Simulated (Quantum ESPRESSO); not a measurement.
# Collinear magnetic orders of TiSe2 with Quantum ESPRESSO

A self-consistent run ends on one state, which hangs on the start. Several orders of TiSe2 are started in Quantum ESPRESSO and their energies compared.

Program: Quantum ESPRESSO 7.5. Level of theory: LDA; plane waves with GBRV 1.5 LDA potentials, no spin-orbit coupling. Results are calculated unless marked as measured.

## 1. Set-up

The structure is trigonal, space group P-3m1 (No. 164). The conventional cell has a = 3.536 Å, b = 3.536 Å, c = 6.004 Å, α = 90.00°, β = 90.00°, γ = 120.00°. Nearest to Ti lie 6 Se at 2.55 Å. Se has 3 Ti at 2.55 Å nearest. Farther neighbours and most contacts between anions are not listed.

The cell comes from the Crystallography Open Database.

## 2. Start 1: ferro +

The signs are those of the starting moments on the seeded atoms, the atoms that are given a moment.

Contents of pw.in:

```
&CONTROL
  calculation = 'scf'
  prefix = 'pwscf'
  outdir = './tmp'
  pseudo_dir = './pseudo'
  disk_io = 'nowf'
/
&SYSTEM
  ibrav = 0
  celldm(1) = 8
  nat = 3
  ntyp = 2
  ecutwfc = 40
  ecutrho = 280
  nbnd = 20
  occupations = 'smearing'
  smearing = 'fd'
  degauss = 0.00367493
  nspin = 2
  starting_magnetization(1) = 0.0833
  starting_magnetization(2) = 0
/
&ELECTRONS
  conv_thr = 6d-09
  electron_maxstep = 150
  mixing_beta = 0.3
/
ATOMIC_SPECIES
Ti     47.8670 ti_lda_v1.4.uspp.F.UPF
Se     78.9710 se_lda_v1.uspp.F.UPF
CELL_PARAMETERS alat
   0.8352589470846    0.0000000000000    0.0000000000000
  -0.4176294735423    0.7233554669178    0.0000000000000
   0.0000000000000    0.0000000000000    1.4182394565316
ATOMIC_POSITIONS crystal
Ti      0.0000000000    0.0000000000    0.0000000000
Se      0.3333333333    0.6666666667    0.2552000000
Se      0.6666666667    0.3333333333    0.7448000000
K_POINTS automatic
6 6 6 0 0 0
```

On the command line:

```console
> OMP_NUM_THREADS=1 mpirun -n 4 pw.x -nk 4 -in pw.in > pw.out
```

Output:

```text
Program PWSCF v.7.5 starts

     Message from routine setup:
     using ibrav=0 with symmetry is DISCOURAGED, use correct ibrav instead

     K-points division:     npool     =       4
     Subspace diagonalization in iterative solution of the eigenvalue problem:

     G-vector sticks info
     --------------------
     sticks:   dense  smooth     PW     G-vecs:    dense   smooth      PW
     Sum         859     499    151                34615    15087    2587

     Using Slab Decomposition

     bravais-lattice index     =            0
     lattice parameter (alat)  =       8.0000  a.u.
     unit-cell volume          =     438.7250 (a.u.)^3
     number of atoms/cell      =            3
     number of atomic types    =            2
     number of electrons       =        24.00
     number of Kohn-Sham states=           20
     kinetic-energy cutoff     =      40.0000  Ry
     charge density cutoff     =     280.0000  Ry
     scf convergence threshold =      6.0E-09
     mixing beta               =       0.3000
     number of iterations used =            8  plain     mixing
     Exchange-correlation= SLA  PZ   NOGX NOGC
                           (   1   1   0   0   0   0   0)

     celldm(1)=   8.000000  celldm(2)=   0.000000  celldm(3)=   0.000000
     celldm(4)=   0.000000  celldm(5)=   0.000000  celldm(6)=   0.000000

     crystal axes: (cart. coord. in units of alat)
               a(1) = (   0.835259   0.000000   0.000000 )
               a(2) = (  -0.417629   0.723355   0.000000 )
               a(3) = (   0.000000   0.000000   1.418239 )

     reciprocal axes: (cart. coord. in units 2 pi/alat)
               b(1) = (  1.197234  0.691223 -0.000000 )
               b(2) = (  0.000000  1.382446  0.000000 )
               b(3) = (  0.000000 -0.000000  0.705100 )

     PseudoPot. # 1 for Ti read from file:
     ti_lda_v1.4.uspp.F.UPF
     Pseudo is Ultrasoft + core correction, Zval = 12.0
     Generated by new atomic code, or converted to UPF format
     Using radial grid of  851 points,  6 beta functions with:
                l(1) =   0
                l(2) =   0
                l(3) =   1
                l(4) =   1
                l(5) =   2
                l(6) =   2
     Q(r) pseudized with  6 coefficients,  rinner =    1.000   1.000   1.000
                                                       1.000   1.000

     PseudoPot. # 2 for Se read from file:
     se_lda_v1.uspp.F.UPF
     Pseudo is Ultrasoft + core correction, Zval =  6.0
     Generated by new atomic code, or converted to UPF format
     Using radial grid of  877 points,  6 beta functions with:
                l(1) =   0
                l(2) =   0
                l(3) =   1
                l(4) =   1
                l(5) =   2
                l(6) =   2
     Q(r) pseudized with  8 coefficients,  rinner =    1.300   1.300   1.300
                                                       1.300   1.300

     atomic species   valence    mass     pseudopotential
     Ti               12.00    47.86700     Ti( 1.00)
     Se                6.00    78.97100     Se( 1.00)

     Starting magnetic structure
     atomic species   magnetization
     Ti              0.083
     Se              0.000

     12 Sym. Ops., with inversion, found

   Cartesian axes

     site n.     atom                  positions (alat units)
         1        Ti     tau(   1) = (   0.0000000   0.0000000   0.0000000  )
         2        Se     tau(   2) = (  -0.0000000   0.4822370   0.3619347  )
         3        Se     tau(   3) = (   0.4176295   0.2411185   1.0563047  )

     number of k points=    34  Fermi-Dirac smearing, width (Ry)=  0.0037
                       cart. coord. in units 2pi/alat
        k(    1) = (   0.0000000   0.0000000   0.0000000), wk =   0.0046296
        k(    2) = (   0.0000000   0.0000000   0.1175166), wk =   0.0092593
        k(    3) = (   0.0000000   0.0000000   0.2350332), wk =   0.0092593
        k(    4) = (   0.0000000   0.0000000  -0.3525498), wk =   0.0046296
        k(    5) = (   0.0000000   0.2304077   0.0000000), wk =   0.0277778
        [... 29 further k-points ...]

     Dense  grid:    34615 G-vectors     FFT dimensions: (  36,  36,  64)

     Smooth grid:    15087 G-vectors     FFT dimensions: (  27,  27,  45)

     Check: negative core charge=   -0.000002
     Generating pointlists ...
     new r_m :   0.2487 (alat units)  1.9897 (a.u.) for type    1
     new r_m :   0.2487 (alat units)  1.9897 (a.u.) for type    2

     Initial potential from superposition of free atoms

     starting charge      22.9998, renormalised to      24.0000

     negative rho (up, down):  5.479E-04 4.626E-04
     Starting wfcs are   18 randomized atomic wfcs +    2 random wfcs

     Self-consistent Calculation

     iteration #  1     ecut=    40.00 Ry     beta= 0.30
     Davidson diagonalization with overlap
     ethr =  1.00E-02,  avg # of iterations =  4.7

     negative rho (up, down):  4.572E-04 4.467E-04

     total energy              =    -205.79361699 Ry
     estimated scf accuracy    <       0.33815691 Ry

     total magnetization       =     0.22 Bohr mag/cell
     absolute magnetization    =     0.48 Bohr mag/cell

     iteration #  2     ecut=    40.00 Ry     beta= 0.30
     Davidson diagonalization with overlap
     ethr =  1.41E-03,  avg # of iterations =  2.1

     negative rho (up, down):  4.665E-04 4.648E-04

     total energy              =    -205.82581804 Ry
     estimated scf accuracy    <       0.34582519 Ry

     total magnetization       =     0.02 Bohr mag/cell
     absolute magnetization    =     0.21 Bohr mag/cell

     iteration #  3     ecut=    40.00 Ry     beta= 0.30
     Davidson diagonalization with overlap
     ethr =  1.41E-03,  avg # of iterations =  1.1

     negative rho (up, down):  4.068E-04 4.562E-04

     total energy              =    -205.86145123 Ry
     estimated scf accuracy    <       0.02414802 Ry

     total magnetization       =     0.15 Bohr mag/cell
     absolute magnetization    =     0.36 Bohr mag/cell

     [... further iterations left out ...]

     iteration # 10     ecut=    40.00 Ry     beta= 0.30
     Davidson diagonalization with overlap
     ethr =  4.43E-09,  avg # of iterations =  6.8

     negative rho (up, down):  3.805E-04 3.803E-04

     total energy              =    -205.86625546 Ry
     estimated scf accuracy    <       0.00000058 Ry

     total magnetization       =     0.00 Bohr mag/cell
     absolute magnetization    =     0.01 Bohr mag/cell

     iteration # 11     ecut=    40.00 Ry     beta= 0.30
     Davidson diagonalization with overlap
     ethr =  2.43E-09,  avg # of iterations =  2.0

     negative rho (up, down):  3.804E-04 3.803E-04

     total energy              =    -205.86625587 Ry
     estimated scf accuracy    <       0.00000001 Ry

     total magnetization       =     0.00 Bohr mag/cell
     absolute magnetization    =     0.00 Bohr mag/cell

     iteration # 12     ecut=    40.00 Ry     beta= 0.30
     Davidson diagonalization with overlap
     ethr =  4.73E-11,  avg # of iterations =  5.9

     negative rho (up, down):  3.804E-04 3.803E-04

     total energy              =    -205.86625590 Ry
     estimated scf accuracy    <          6.7E-09 Ry

     total magnetization       =     0.00 Bohr mag/cell
     absolute magnetization    =     0.00 Bohr mag/cell

     iteration # 13     ecut=    40.00 Ry     beta= 0.30
     Davidson diagonalization with overlap
     ethr =  2.81E-11,  avg # of iterations =  1.9

     negative rho (up, down):  3.803E-04 3.803E-04

     Magnetic moment per site  (integrated on atomic sphere of radius R)
     atom   1 (R=0.249)  charge=  9.8785  magn=  0.0000
     atom   2 (R=0.249)  charge=  3.8874  magn= -0.0000
     atom   3 (R=0.249)  charge=  3.8874  magn= -0.0000

     End of self-consistent calculation

     [... lines left out ...]
     the Fermi energy is     7.5612 ev

!    total energy              =    -205.86625590 Ry
     estimated scf accuracy    <          1.5E-10 Ry
     smearing contrib. (-TS)   =      -0.00075011 Ry
     internal energy E=F+TS    =    -205.86550579 Ry

     The total energy is F=E-TS. E is the sum of the following terms:
     one-electron contribution =     -78.16523141 Ry
     hartree contribution      =      47.26938868 Ry
     xc contribution           =     -76.44893346 Ry
     ewald contribution        =     -98.52072960 Ry

     total magnetization       =     0.00 Bohr mag/cell
     absolute magnetization    =     0.00 Bohr mag/cell

     convergence has been achieved in  13 iterations

=------------------------------------------------------------------------------=
   JOB DONE.
=------------------------------------------------------------------------------=
```

The job ended after 17 s (4 MPI ranks of Arm Neoverse V1, shared host; peak memory 0.4 GiB; 69 s of CPU time).

The spin moment in the atom's sphere vanishes on all atoms.

This step gave:

```yaml
smearing_term_ts: 0.01021 eV
magnetization: 0 μB
absolute_magnetization: 0 μB
final_state: non-magnetic
```

## 3. Start 2: antiferro q=(0,1/2,1/2) +−

This order needs a doubled cell of 6 atoms. The wavevector q is in fractions of the reciprocal vectors of the crystal's primitive cell, as the cells of these inputs are built from it; moments change sign between cells as cos(2π q·R).

Contents of pw.in:

```
&CONTROL
  calculation = 'scf'
  prefix = 'pwscf'
  outdir = './tmp'
  pseudo_dir = './pseudo'
  disk_io = 'nowf'
/
&SYSTEM
  ibrav = 0
  celldm(1) = 8
  nat = 6
  ntyp = 3
  ecutwfc = 40
  ecutrho = 280
  nbnd = 34
  occupations = 'smearing'
  smearing = 'fd'
  degauss = 0.00367493
  nspin = 2
  starting_magnetization(1) = 0.0833
  starting_magnetization(2) = -0.0833
  starting_magnetization(3) = 0
/
&ELECTRONS
  conv_thr = 1.2d-08
  electron_maxstep = 150
  mixing_beta = 0.3
/
ATOMIC_SPECIES
Ti1    47.8670 ti_lda_v1.4.uspp.F.UPF
Ti2    47.8670 ti_lda_v1.4.uspp.F.UPF
Se     78.9710 se_lda_v1.uspp.F.UPF
CELL_PARAMETERS alat
   0.8352589470846    0.0000000000000    0.0000000000000
  -0.8352589470846    1.4467109338356    0.0000000000000
  -0.4176294735423    0.7233554669178    1.4182394565316
ATOMIC_POSITIONS crystal
Ti1     0.0000000000    0.0000000000    0.0000000000
Ti2     0.0000000000    0.5000000000    0.0000000000
Se      0.3333333333    0.2057333334    0.2552000000
Se      0.3333333333    0.7057333334    0.2552000000
Se      0.6666666667    0.7942666666    0.7448000000
Se      0.6666666667    0.2942666666    0.7448000000
K_POINTS automatic
6 3 6 0 0 0
```

Output:

```text
[banner, memory and clock lines left out]
Program PWSCF v.7.5 starts

     Message from routine setup:
     using ibrav=0 with symmetry is DISCOURAGED, use correct ibrav instead

     bravais-lattice index     =            0
     lattice parameter (alat)  =       8.0000  a.u.
     unit-cell volume          =     877.4501 (a.u.)^3
     number of atoms/cell      =            6
     number of atomic types    =            3
     number of electrons       =        48.00
     number of Kohn-Sham states=           34
     kinetic-energy cutoff     =      40.0000  Ry
     charge density cutoff     =     280.0000  Ry
     scf convergence threshold =      1.2E-08
     mixing beta               =       0.3000
     number of iterations used =            8  plain     mixing
     Exchange-correlation= SLA  PZ   NOGX NOGC
                           (   1   1   0   0   0   0   0)

     celldm(1)=   8.000000  celldm(2)=   0.000000  celldm(3)=   0.000000
     celldm(4)=   0.000000  celldm(5)=   0.000000  celldm(6)=   0.000000

     crystal axes: (cart. coord. in units of alat)
               a(1) = (   0.835259   0.000000   0.000000 )
               a(2) = (  -0.835259   1.446711   0.000000 )
               a(3) = (  -0.417629   0.723355   1.418239 )

     reciprocal axes: (cart. coord. in units 2 pi/alat)
               b(1) = (  1.197234  0.691223  0.000000 )
               b(2) = (  0.000000  0.691223 -0.352550 )
               b(3) = (  0.000000 -0.000000  0.705100 )

     PseudoPot. # 1 for Ti read from file:
     ti_lda_v1.4.uspp.F.UPF
     Pseudo is Ultrasoft + core correction, Zval = 12.0

     PseudoPot. # 2 for Ti read from file:
     ti_lda_v1.4.uspp.F.UPF
     Pseudo is Ultrasoft + core correction, Zval = 12.0

     PseudoPot. # 3 for Se read from file:
     se_lda_v1.uspp.F.UPF
     Pseudo is Ultrasoft + core correction, Zval =  6.0

     atomic species   valence    mass     pseudopotential
     Ti1              12.00    47.86700     Ti( 1.00)
     Ti2              12.00    47.86700     Ti( 1.00)
     Se                6.00    78.97100     Se( 1.00)

     Starting magnetic structure
     atomic species   magnetization
     Ti1             0.083
     Ti2            -0.083
     Se              0.000

      4 Sym. Ops., with inversion, found

   Cartesian axes

     site n.     atom                  positions (alat units)
         1        Ti1    tau(   1) = (   0.0000000   0.0000000   0.0000000  )
         2        Ti2    tau(   2) = (  -0.4176295   0.7233555   0.0000000  )
         3        Se     tau(   3) = (  -0.0000000   0.4822370   0.3619347  )
         4        Se     tau(   4) = (  -0.4176295   1.2055924   0.3619347  )
         5        Se     tau(   5) = (  -0.4176295   1.6878294   1.0563047  )
         6        Se     tau(   6) = (   0.0000000   0.9644740   1.0563047  )

     number of k points=    34  Fermi-Dirac smearing, width (Ry)=  0.0037
                       cart. coord. in units 2pi/alat
        k(    1) = (   0.0000000   0.0000000   0.0000000), wk =   0.0092593
        k(    2) = (   0.0000000   0.0000000   0.1175166), wk =   0.0185185
        k(    3) = (   0.0000000   0.0000000   0.2350332), wk =   0.0185185
        k(    4) = (   0.0000000   0.0000000  -0.3525498), wk =   0.0092593
        k(    5) = (   0.0000000   0.2304077  -0.1175166), wk =   0.0185185
        [... 29 further k-points ...]

     Dense  grid:    69343 G-vectors     FFT dimensions: (  36,  72,  72)

     Smooth grid:    30071 G-vectors     FFT dimensions: (  27,  54,  54)

     Check: negative core charge=   -0.000002
     Generating pointlists ...
     new r_m :   0.2487 (alat units)  1.9897 (a.u.) for type    1
     new r_m :   0.2487 (alat units)  1.9897 (a.u.) for type    2
     new r_m :   0.2487 (alat units)  1.9897 (a.u.) for type    3

     Initial potential from superposition of free atoms

     starting charge      45.9997, renormalised to      48.0000

     negative rho (up, down):  8.982E-04 8.982E-04
     Starting wfcs are   36 randomized atomic wfcs

     Self-consistent Calculation

     iteration #  1     ecut=    40.00 Ry     beta= 0.30
     Davidson diagonalization with overlap
     ethr =  1.00E-02,  avg # of iterations =  2.0

     negative rho (up, down):  7.978E-04 7.978E-04

     total energy              =    -411.59910163 Ry
     estimated scf accuracy    <       0.63596470 Ry

     total magnetization       =     0.00 Bohr mag/cell
     absolute magnetization    =     0.81 Bohr mag/cell

     iteration #  2     ecut=    40.00 Ry     beta= 0.30
     Davidson diagonalization with overlap
     ethr =  1.32E-03,  avg # of iterations =  2.3

     negative rho (up, down):  8.225E-04 8.225E-04

     total energy              =    -411.65805523 Ry
     estimated scf accuracy    <       0.66503630 Ry

     total magnetization       =    -0.00 Bohr mag/cell
     absolute magnetization    =     0.33 Bohr mag/cell

     [... further iterations left out ...]

     iteration # 12     ecut=    40.00 Ry     beta= 0.30
     Davidson diagonalization with overlap
     ethr =  1.50E-09,  avg # of iterations =  2.0

     negative rho (up, down):  6.762E-04 6.762E-04

     total energy              =    -411.73251293 Ry
     estimated scf accuracy    <       0.00000004 Ry

     total magnetization       =    -0.00 Bohr mag/cell
     absolute magnetization    =     0.00 Bohr mag/cell

     iteration # 13     ecut=    40.00 Ry     beta= 0.30
     Davidson diagonalization with overlap
     ethr =  8.91E-11,  avg # of iterations =  5.1

     negative rho (up, down):  6.761E-04 6.761E-04

     Magnetic moment per site  (integrated on atomic sphere of radius R)
     atom   1 (R=0.249)  charge=  9.8784  magn=  0.0001
     atom   2 (R=0.249)  charge=  9.8784  magn= -0.0001
     atom   3 (R=0.249)  charge=  3.8877  magn=  0.0000
     atom   4 (R=0.249)  charge=  3.8877  magn= -0.0000
     atom   5 (R=0.249)  charge=  3.8877  magn=  0.0000
     atom   6 (R=0.249)  charge=  3.8877  magn= -0.0000

     End of self-consistent calculation

     [... lines left out ...]
     the Fermi energy is     7.5612 ev

!    total energy              =    -411.73251296 Ry
     estimated scf accuracy    <          3.9E-09 Ry
     smearing contrib. (-TS)   =      -0.00150017 Ry
     internal energy E=F+TS    =    -411.73101279 Ry

     The total energy is F=E-TS. E is the sum of the following terms:
     one-electron contribution =    -156.33025671 Ry
     hartree contribution      =      94.53857509 Ry
     xc contribution           =    -152.89787197 Ry
     ewald contribution        =    -197.04145920 Ry

     total magnetization       =    -0.00 Bohr mag/cell
     absolute magnetization    =     0.00 Bohr mag/cell

     convergence has been achieved in  13 iterations
```

Run time: 78 s. Hardware: 4 MPI ranks; peak memory 0.71 GiB; 5.2 min of CPU time.

[end of part 1 of 2]

[Logs and program files are shortened in this print: banners, set-up blocks, solver, clock and traceback lines can be left out without a mark of their own.]

[Logs are printed without paths, hosts, clocks, repeated set-up lines and the standing remarks that a program may print on its own settings, such as how far it seeks lower states.]

[Hosts, paths, dates, database ids (printed as entryN), source tags and the programs' standing remarks are cut or masked in the printed files.]

[Where a cell is said to come from a database of computed structures, the database is the Materials Project.]
